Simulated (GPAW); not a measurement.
# Ag3SI (Pm-3m): the I K absorption edge, part 2 of 2

What does one-electron theory with a core hole give for the I K edge of Ag3SI (Pm-3m)?

GPAW 26.7.0; X-ray absorption from dipole matrix elements to empty bands, plane-wave PAW LDA.

So far. Step 2 (Ground state of the crystal): The mesh shows a gap of 0.73 eV, so the hole is first treated in a charged cell, without the excited electron. Step 3 (Spectrum without a core hole, I atom 1): Main maxima below 26 eV (height): 6.2 eV (1.02) and 21.0 eV (1.24). A K edge sees empty p states on the absorber.

**5. Spectrum with FCH, I atom 1**

The holes are 6.9 Å apart. In GPAW the data set carries the hole's charge, so charge=0 means a charged cell and charge=-1 a neutral one. The excited electron is left out and a uniform background balances the charge. After the field has converged, empty bands are computed with the density fixed and the dipole matrix elements are summed.

File xas.py:

```python
import numpy as np
from ase import Atoms
from ase.parallel import parprint, paropen
from gpaw import GPAW, PW, FermiDirac, Mixer, MixerDif, setup_paths
from gpaw.test import gen
setup_paths.insert(0, '.')
gen('I', name='fch1s', xcname='LDA', corehole=(1, 0, 1), write_xml=True)
from gpaw.mpi import world
world.barrier()

atoms = Atoms('I2Ag6S2',
    cell=[[4.89, 0, 4.89],
     [0, 4.89, 4.89],
     [-4.89, 0, 4.89]],
    scaled_positions=[[0, 0, 0],
     [0.5, 0, 0.5],
     [0.5, 0, 0],
     [0, 0, 0.5],
     [0, 0.5, 0],
     [0.5, 0.5, 0.5],
     [0, 0.5, 0.5],
     [0.5, 0.5, 0],
     [0.25, 0.5, 0.75],
     [0.75, 0.5, 0.25]],
    pbc=True)
atoms.calc = calc = GPAW(legacy_gpaw=True, mode=PW(430), xc='LDA', setups={0: 'fch1s'},
    kpts={'size': (4, 4, 4), 'gamma': True}, occupations=FermiDirac(0.02),
    charge=0, mixer=Mixer(0.1, 5, 50), maxiter=150,
    convergence={'density': 0.0001}, txt='scf.txt')
energy = atoms.get_potential_energy() + calc.get_reference_energy()
ef = calc.get_fermi_level()
out = dict(energy=energy, fermi=ef, forces=atoms.get_forces().tolist())
parprint(f'all-electron energy {energy:.4f} eV, Fermi level {ef:.4f} eV')
ev = np.array([[calc.get_eigenvalues(k, s) for k in range(len(calc.get_ibz_k_points()))] for s in range(calc.get_number_of_spins())])
out['homo'], out['lumo'], out['counts'] = ev[ev < ef].max(), ev[ev > ef].min(), sorted(set((ev < ef).sum((0, 2)).tolist()))
out['filled'] = (ev[:, 0] < ef).sum(1).tolist()

from ase.units import Ha
from gpaw.xas import dipole_matrix_elements
nb = int(calc.get_number_of_electrons() / 2) + 142
top, nb = nb, nb + 8 + nb // 12
nscf = calc.fixed_density(kpts={'size': (4, 4, 4), 'gamma': True}, nbands=nb,
    convergence={'bands': top, 'eigenstates': 1e-5}, maxiter=60, txt='nscf.txt')
cell = atoms.cell.array
ops = [cell.T @ U.T @ np.linalg.inv(cell.T) for U in nscf.wfs.kd.symmetry.op_scc]
filled = [64]  # bands filled in the ground state, by spin
E = np.arange(-6, 34, 0.1)
fwhm = np.interp(E, [4, 25], [10.6, 10.6])
Y, X, zero, highest = 0, 0, 1e9, 1e9
for spin in range(nscf.get_number_of_spins()):
    wfs = nscf.wfs
    A = dipole_matrix_elements(wfs.setups[0])
    eps = np.zeros((wfs.kd.nibzkpts, nb))
    d = np.zeros((3, A.shape[1], wfs.kd.nibzkpts, nb), complex)
    for kpt in wfs.kpt_u:
        if kpt.s == spin and 0 in kpt.P_ani:
            eps[kpt.k] = kpt.eps_n * Ha
            d[:, :, kpt.k] = (kpt.weight * wfs.nspins / 2) ** 0.5 * np.inner(A, kpt.P_ani[0])
    world.sum(eps)
    world.sum(d)
    T = np.einsum('amkn,bmkn->abkn', d, d.conj()).real
    T = sum(np.einsum('ai,ijkn,bj->abkn', R, T, R) for R in ops) / len(ops)
    empty = np.ones_like(eps, bool) & (np.arange(nb) >= filled[spin])
    zero, highest = min(zero, eps[empty].min()), min(highest, eps[:, top - 1].min())
    lines = [(eps, T, empty)] if spin == 0 else lines + [(eps, T, empty)]
for eps, T, empty in lines:
    f = np.einsum('aakn->akn', T).reshape(3, -1)
    x = eps.ravel() - zero
    w = np.interp(x, E, fwhm) / 2.35482
    g = np.exp(-0.5 * ((E[:, None] - x) / w) ** 2) / (w * (2 * np.pi) ** 0.5)
    Y = Y + (f * empty.ravel()) @ g.T
    X = X + (f * ~empty.ravel()) @ g.T
out.update(E=E.round(2).tolist(), xas=Y.tolist(), xes=X.tolist(), zero=zero, valid=highest - zero, nk=len(eps), nb=nb)
for i in range(0, len(E), 10):
    parprint(f'{E[i]:7.2f}', *(f'{v:10.3e}' for v in Y[:, i]))
import json
with paropen('out.json', 'w') as f:
    json.dump(out, f)
```

Started as:

```console
$ OMP_NUM_THREADS=1 mpirun -n 4 gpaw python xas.py
```

Numbers of over 12 decimals in the logs are rounded to 6 here.

The program printed:

```text
Input parameters:
  convergence: {density: 0.0001}
  kpts: {gamma: True,
         size: (4, 4, 4)}
  maxiter: 150
  mixer: {backend: pulay,
          beta: 0.1,
          method: separate,
          nmaxold: 5,
          weight: 50}
  mode: {ecut: 430.0,
         name: pw}
  occupations: {fixmagmom: False,
                name: fermi-dirac,
                width: 0.02}
  setups: {0: fch1s}

Initialize ...

[... PAW data sets ...]

Reference energy: -1241960.089926  # eV

Spin-paired calculation

[... convergence settings ...]
Symmetries present (total): 48
  [... symmetry matrices ...]

64 k-points: 4 x 4 x 4 Monkhorst-Pack grid + [1/8,1/8,1/8]
8 k-points in the irreducible part of the Brillouin zone
       k-points in crystal coordinates                weights
   0:     0.00000000    0.00000000    0.00000000          1/64
   1:     0.25000000    0.25000000    0.00000000          8/64
   2:     0.25000000    0.25000000    0.25000000          6/64
   3:     0.50000000    0.25000000    0.00000000         12/64
   4:     0.50000000    0.25000000    0.50000000          6/64
   5:     0.50000000    0.50000000    0.00000000          4/64
   6:     0.50000000    0.50000000    0.25000000         24/64
   7:     0.50000000    0.50000000    0.50000000          3/64

Wave functions: Plane wave expansion
  Cutoff energy: 430.000 eV
  Number of coefficients (min, max): 4693, 4766
  Pulay-stress correction: 0.000000 eV/Ang^3 (de/decut=0.000000)
  Using FFTW library
  Wavefunction extrapolation:
    Improved wavefunction reuse through dual PAW basis

Occupation numbers: Fermi-Dirac:
  width: 0.0200  # eV

Eigensolver
   Davidson(niter=2)

Densities:
  Coarse grid: 35*35*35 grid
  Fine grid: 70*70*70 grid
  Total Charge: 1.000000

Density mixing:
  Method: separate
  Backend: pulay
  Linear mixing parameter: 0.1
  old densities: 5
  Width of damping distribution: 1.1
  Damping of long wavelength oscillations: 50

[... Hamiltonian set-up ...]
Number of atoms: 10
Number of atomic orbitals: 88
Number of bands in calculation: 81
Number of valence electrons: 128
Bands to converge: occupied

... initialized

Initializing position-dependent things.

Density initialized from atomic densities
Creating initial wave functions:
  81 bands from LCAO basis set

         S     Ag    S

         Ag          Ag
             I

               Ag
       Ag          Ag

             I

Atomic positions and initial magnetic moments

Positions:
   0 I      0.000000    0.000000    0.000000    ( 0.0000,  0.0000,  0.0000)
   1 I      0.000000    0.000000    4.890000    ( 0.0000,  0.0000,  0.0000)
   2 Ag     2.445000    0.000000    2.445000    ( 0.0000,  0.0000,  0.0000)
   3 Ag    -2.445000    0.000000    2.445000    ( 0.0000,  0.0000,  0.0000)
   4 Ag     0.000000    2.445000    2.445000    ( 0.0000,  0.0000,  0.0000)
   5 Ag     0.000000    2.445000    7.335000    ( 0.0000,  0.0000,  0.0000)
   6 Ag    -2.445000    2.445000    4.890000    ( 0.0000,  0.0000,  0.0000)
   7 Ag     2.445000    2.445000    4.890000    ( 0.0000,  0.0000,  0.0000)
   8 S     -2.445000    2.445000    7.335000    ( 0.0000,  0.0000,  0.0000)
   9 S      2.445000    2.445000    7.335000    ( 0.0000,  0.0000,  0.0000)

Unit cell:
           periodic     x           y           z      points  spacing
  1. axis:    yes    4.890000    0.000000    4.890000    35     0.1613
  2. axis:    yes    0.000000    4.890000    4.890000    35     0.1397
  3. axis:    yes   -4.890000    0.000000    4.890000    35     0.1613

  Lengths:   6.915504   6.915504   6.915504
  Angles:   60.000000  90.000000  60.000000

Effective grid spacing dv^(1/3) = 0.1760

iter:   1   -54.058802
iter:   2   -52.796238   -1.67  -1.47
iter:   3   -51.354457   -1.59  -1.56
iter:   4   -51.371784   -3.44  -1.82
iter:   5   -51.330482c  -2.93  -1.84
iter:   6   -51.256589   -2.37  -2.30
iter:   7   -51.222707   -3.60  -2.42
iter:   8   -51.222503c  -5.23  -3.19
iter:   9   -51.222261c  -5.53  -3.23
iter:  10   -51.222236c  -5.82  -3.55
iter:  11   -51.222219c  -7.02  -3.76
iter:  12   -51.222224c  -6.91  -3.83
iter:  13   -51.222228c  -7.17  -4.05c
iter:  14   -51.222224c  -7.30  -4.05c
iter:  15   -51.222223c  -7.77c -4.34c

Converged after 15 iterations.

Dipole moment: (-0.000000, -0.000000, -0.000000) |e|*Ang

Energy contributions relative to reference atoms: (reference = -1241960.089926)

Kinetic:        -10.789811
Potential:      -11.369611
External:        +0.000000
XC:             -29.558547
Entropy (-ST):   -0.000000
Local:           +0.495746
SIC:             +0.000000
--------------------------
Free energy:    -51.222223
Extrapolated:   -51.222223

Showing only first 2 kpts
 Kpt  Band  Eigenvalues  Occupancy
  0    62      4.06558    2.00000
  0    63      4.06558    2.00000
  0    64      5.66680    0.00000
  0    65      7.02064    0.00000

  1    62      4.18008    2.00000
  1    63      4.52948    2.00000
  1    64      6.60742    0.00000
[...]
Fermi level: 5.34861

Gap: 0.672 eV
Transition (v -> c):
  (s=0, k=7, n=63, [0.50, 0.50, 0.50]) -> (s=0, k=0, n=64, [0.00, 0.00, 0.00])
Direct/indirect transitions are different
Direct gap: 0.957 eV
Transition at: (s=0, k=7, n=63, [0.50, 0.50, 0.50])

Forces in eV/Ang:
  0 I     0.00000    0.00000   -0.00000
  1 I    -0.00000   -0.00000    0.00000
  2 Ag    0.00000    0.00000    0.00000
  3 Ag   -0.00000   -0.00000    0.00000
  4 Ag    0.00000    0.00000    0.00000
  5 Ag    0.00000    0.00000    0.00000
  6 Ag   -0.00000   -0.00000    0.00000
  7 Ag   -0.00000   -0.00000    0.00000
  8 S     0.00000   -0.00000   -0.00000
  9 S     0.00000   -0.00000    0.00000
Scalar-relativistic atomic LDA calculation for I (Iodine, Z=53)
Core hole in 1s state (1s occupation: 1.0)
750 radial gridpoints.
|------------------------------------------------|
|------------------------------------------------|
[... the atom generator's iteration count ...]

Energy contributions:
-------------------------
Kinetic:    +6122.337020
XC:          -158.436871
Potential: -11848.945590
-------------------------
Total:      -5885.045442

state      eigenvalue         ekin         rmax
-----------------------------------------------
1s^1.0 : -1235.479248  1558.881546        0.018
2s^2.0 :  -194.227676   332.768299        0.098
2p^6.0 :  -176.385834   315.932535        0.078
3s^2.0 :   -40.048578    97.717994        0.281
3p^6.0 :   -33.997316    91.257609        0.273
3d^10.0:   -24.456570    83.951423        0.226
4s^2.0 :    -7.509159    28.387027        0.665
4p^6.0 :    -5.547526    24.767986        0.694
4d^10.0:    -2.566635    18.548124        0.747
5s^2.0 :    -1.064829     5.303220        1.617
5p^5.0 :    -0.632163     3.671630        1.866
-----------------------------------------------
(units: Bohr and Hartree)

Generating PAW setup
Kinetic energy of the core from tauc = 6268.575214260006
Cutoffs:
rc(s)=2.200
rc(p)=2.200
rc(d)=2.200
rc(vbar)=1.980
rc(comp)=2.200
rc(nct)=2.200

Kinetic energy of the core states: 6093.372428
Charge: 1.0
Core electrons: 45.0
Valence electrons: 7.0
Pseudo-core charge: 1.386204
Shape function alpha=2.066
Pseudo-electron charge 9.516653
state    eigenvalue         norm
--------------------------------
5s(2) :    -1.064829     1.384043
*s    :    -0.064829
5p(5) :    -0.632163     1.072473
*p    :     0.367837
*d    :     0.000000
--------------------------------

Diagonalizing with gridspacing h=0.050

state   all-electron     PAW
-------------------------------
5s:      -1.064829    -1.065317
5p:      -0.632163    -0.632599
*d:                   -0.158254
*f:                   -0.020468
-------------------------------
all-electron energy -1242011.3121 eV, Fermi level 5.3486 eV
[...]
31.00  1.028e-08  1.028e-08  1.028e-08
  32.00  1.020e-08  1.020e-08  1.020e-08
  33.00  1.008e-08  1.008e-08  1.008e-08
```

Run time: 85 s. Hardware: 4 MPI ranks of Arm Neoverse V2, shared host; peak memory 0.41 GiB; 5.6 min of CPU time.

The I K spectrum, I atom 1, full core hole (charged cell) (energy from the lowest empty level; intensity scaled to a mean of 1 over the first 20 eV):

```
E (eV)  intensity
  -2.0       0.32
  -1.5       0.36
  -1.0       0.41
  -0.5       0.46
   0.0       0.51
   0.5       0.56
   1.0       0.61
   1.5       0.66
   2.0       0.70
   2.5       0.74
   3.0       0.78
   3.5       0.81
   4.0       0.84
   4.5       0.86
   5.0       0.88
   5.5       0.90
   6.0       0.91
   6.5       0.91
   7.0       0.92
   7.5       0.92
   8.0       0.93
   8.5       0.93
   9.0       0.94
   9.5       0.94
  10.0       0.95
  10.5       0.97
  11.0       0.98
  11.5       1.00
  12.0       1.02
  12.5       1.05
  13.0       1.08
  13.5       1.10
  14.0       1.13
  14.5       1.16
  15.0       1.19
  15.5       1.22
  16.0       1.24
  16.5       1.27
  17.0       1.29
  17.5       1.30
  18.0       1.32
  18.5       1.33
  19.0       1.34
  19.5       1.34
  20.0       1.35
  20.5       1.34
  21.0       1.34
  21.5       1.33
  22.0       1.32
  22.5       1.31
  23.0       1.30
  23.5       1.28
  24.0       1.27
  24.5       1.25
  25.0       1.23
  25.5       1.22
  26.0       1.20
  26.5       1.19
  27.0       1.17
  27.5       1.16
  28.0       1.15
  28.5       1.13
  29.0       1.13
  29.5       1.12
  30.0       1.11
  30.5       1.11
  31.0       1.10
  31.5       1.10
  32.0       1.09
```

Main maxima below 27 eV (height): 20.0 eV (1.35). 

**6. Spectrum with FCH, I atom 1**

A test of how far the result depends on this setting.

Changed against the first core-hole run: k-point spacing of the spectrum to 0.612.

Edit xas.py of step 5 so:

```diff
@@ -41,3 +41,3 @@
 top, nb = nb, nb + 8 + nb // 12
-nscf = calc.fixed_density(kpts={'size': (4, 4, 4), 'gamma': True}, nbands=nb,
+nscf = calc.fixed_density(kpts={'size': (3, 3, 3), 'gamma': True}, nbands=nb,
     convergence={'bands': top, 'eigenstates': 1e-5}, maxiter=60, txt='nscf.txt')
```

The program printed:

```text
Input parameters:
  convergence: {density: 0.0001}
  kpts: {gamma: True,
         size: (4, 4, 4)}
  maxiter: 150
  mixer: {backend: pulay,
          beta: 0.1,
          method: separate,
          nmaxold: 5,
          weight: 50}
  mode: {ecut: 430.0,
         name: pw}
  occupations: {fixmagmom: False,
                name: fermi-dirac,
                width: 0.02}
  setups: {0: fch1s}

Initialize ...

[...]
*p    :     0.367837
*d    :     0.000000
--------------------------------

Diagonalizing with gridspacing h=0.050

state   all-electron     PAW
-------------------------------
5s:      -1.064829    -1.065317
5p:      -0.632163    -0.632599
*d:                   -0.158254
*f:                   -0.020468
-------------------------------
all-electron energy -1242011.3121 eV, Fermi level 5.3486 eV
[...]
32.00  1.021e-08  1.021e-08  1.021e-08
  33.00  1.011e-08  1.011e-08  1.011e-08
[key lines of the parts left out:]
Converged after 15 iterations.
Dipole moment: (-0.000000, -0.000000, -0.000000) |e|*Ang
Free energy:    -51.222223
Fermi level: 5.34861
```

Elapsed: 56 s, on 4 MPI ranks; peak memory 0.39 GiB; 3.7 min of CPU time.

These settings depart from the first run's and aren't meant as converged.

Against the first run the r.m.s. difference is 0 %. The highest intensity below 24 eV stays at 20.0 eV.

```
E (eV)  first run  this run
  -2.0       0.32      0.32
  -0.5       0.46      0.46
   1.0       0.61      0.61
   2.5       0.74      0.75
   4.0       0.84      0.84
   5.5       0.90      0.90
   7.0       0.92      0.92
   8.5       0.93      0.93
  10.0       0.95      0.95
  11.5       1.00      1.00
  13.0       1.08      1.07
  14.5       1.16      1.16
  16.0       1.24      1.24
  17.5       1.30      1.30
  19.0       1.34      1.34
  20.5       1.34      1.34
  22.0       1.32      1.32
  23.5       1.28      1.28
  25.0       1.23      1.23
  26.5       1.19      1.19
  28.0       1.15      1.15
  29.5       1.12      1.12
  31.0       1.10      1.10
```

**7. What the core hole does**

Both curves are counted from their own zero, so only the shift of weight within the empty states shows.

```
E (eV)  no hole   FCH
  -2.0     0.36  0.32
  -1.0     0.47  0.41
   0.0     0.59  0.51
   1.0     0.70  0.61
   2.0     0.81  0.70
   3.0     0.90  0.78
   4.0     0.97  0.84
   5.0     1.01  0.88
   6.0     1.02  0.91
   7.0     1.02  0.92
   8.0     1.00  0.93
   9.0     0.98  0.94
  10.0     0.97  0.95
  11.0     0.96  0.98
  12.0     0.97  1.02
  13.0     0.99  1.08
  14.0     1.03  1.13
  15.0     1.07  1.19
  16.0     1.11  1.24
  17.0     1.15  1.29
  18.0     1.19  1.32
  19.0     1.22  1.34
  20.0     1.23  1.35
  21.0     1.24  1.34
  22.0     1.24  1.32
  23.0     1.22  1.30
  24.0     1.20  1.27
  25.0     1.17  1.23
  26.0     1.14  1.20
  27.0     1.11  1.17
  28.0     1.08  1.15
  29.0     1.06  1.13
  30.0     1.04  1.11
  31.0     1.03  1.10
  32.0     1.02  1.09
```

With each curve scaled to its own mean, the area from −2 to 6 eV with the hole is 5.4 against 6.1, and the centre of weight from −1 to 20 eV moves by +0.6 eV (first and strongest maxima below 20 eV: 6.2 eV (1.02) without the hole, no clear maximum with it): the weight at the onset falls, probably as the absorber's own filled states drop away from the neighbours' empty ones and mix less with them.

**8. What came out**

| Quantity | Value |
| --- | --- |
| absorber and edge | I K, atom 1 of the ground-state input (counted from 1) |
| surroundings | 12 Ag at 3.46 Å (cuboctahedral, site symmetry m-3m) |
| highest intensity below 24 eV | 20.0 eV above the zero, height 1.35 |

In words: The I K edge of atom 1, with 12 Ag at 3.46 Å (cuboctahedral, site symmetry m-3m), has its highest intensity of the first 24 eV at 20.0 eV above the zero, 1.3 times the mean level of the first 20 eV (Gaussian full width 10.6 eV). With each curve scaled to its own mean, the area from −2 to 6 eV with the hole is 5.4 against 6.1, and the centre of weight from −1 to 20 eV moves by +0.6 eV (first and strongest maxima below 20 eV: 6.2 eV (1.02) without the hole, no clear maximum with it): the weight at the onset falls, probably as the absorber's own filled states drop away from the neighbours' empty ones and mix less with them. The script folds with a Gaussian, whereas the core hole's own line is a Lorentzian, so the onset is too steep and the first peak too high. Lifetime broadening is put in by hand, and intensities beyond about 20 eV depend on it and on the partial waves. The structure is a published determination, not relaxed.

[Banner, clock and machine lines of the logs are left out without a mark of their own.]

[Logs are printed without paths, hosts, clocks, repeated set-up lines and the standing remarks that a program may print on its own settings, such as how far it seeks lower states.]

[Hosts, paths, dates, database ids (printed as entryN), source tags and the programs' standing remarks are cut or masked in the printed files.]

[Lists of maxima count a maximum above −3 eV only where it reaches 4 % of the highest in the window and stands out from its surroundings by 2 % of it (1.5 % where it reaches 55 %); shoulders and weaker maxima are passed over, and of the rest the first, up to two pre-edge ones and the few strongest are named.]
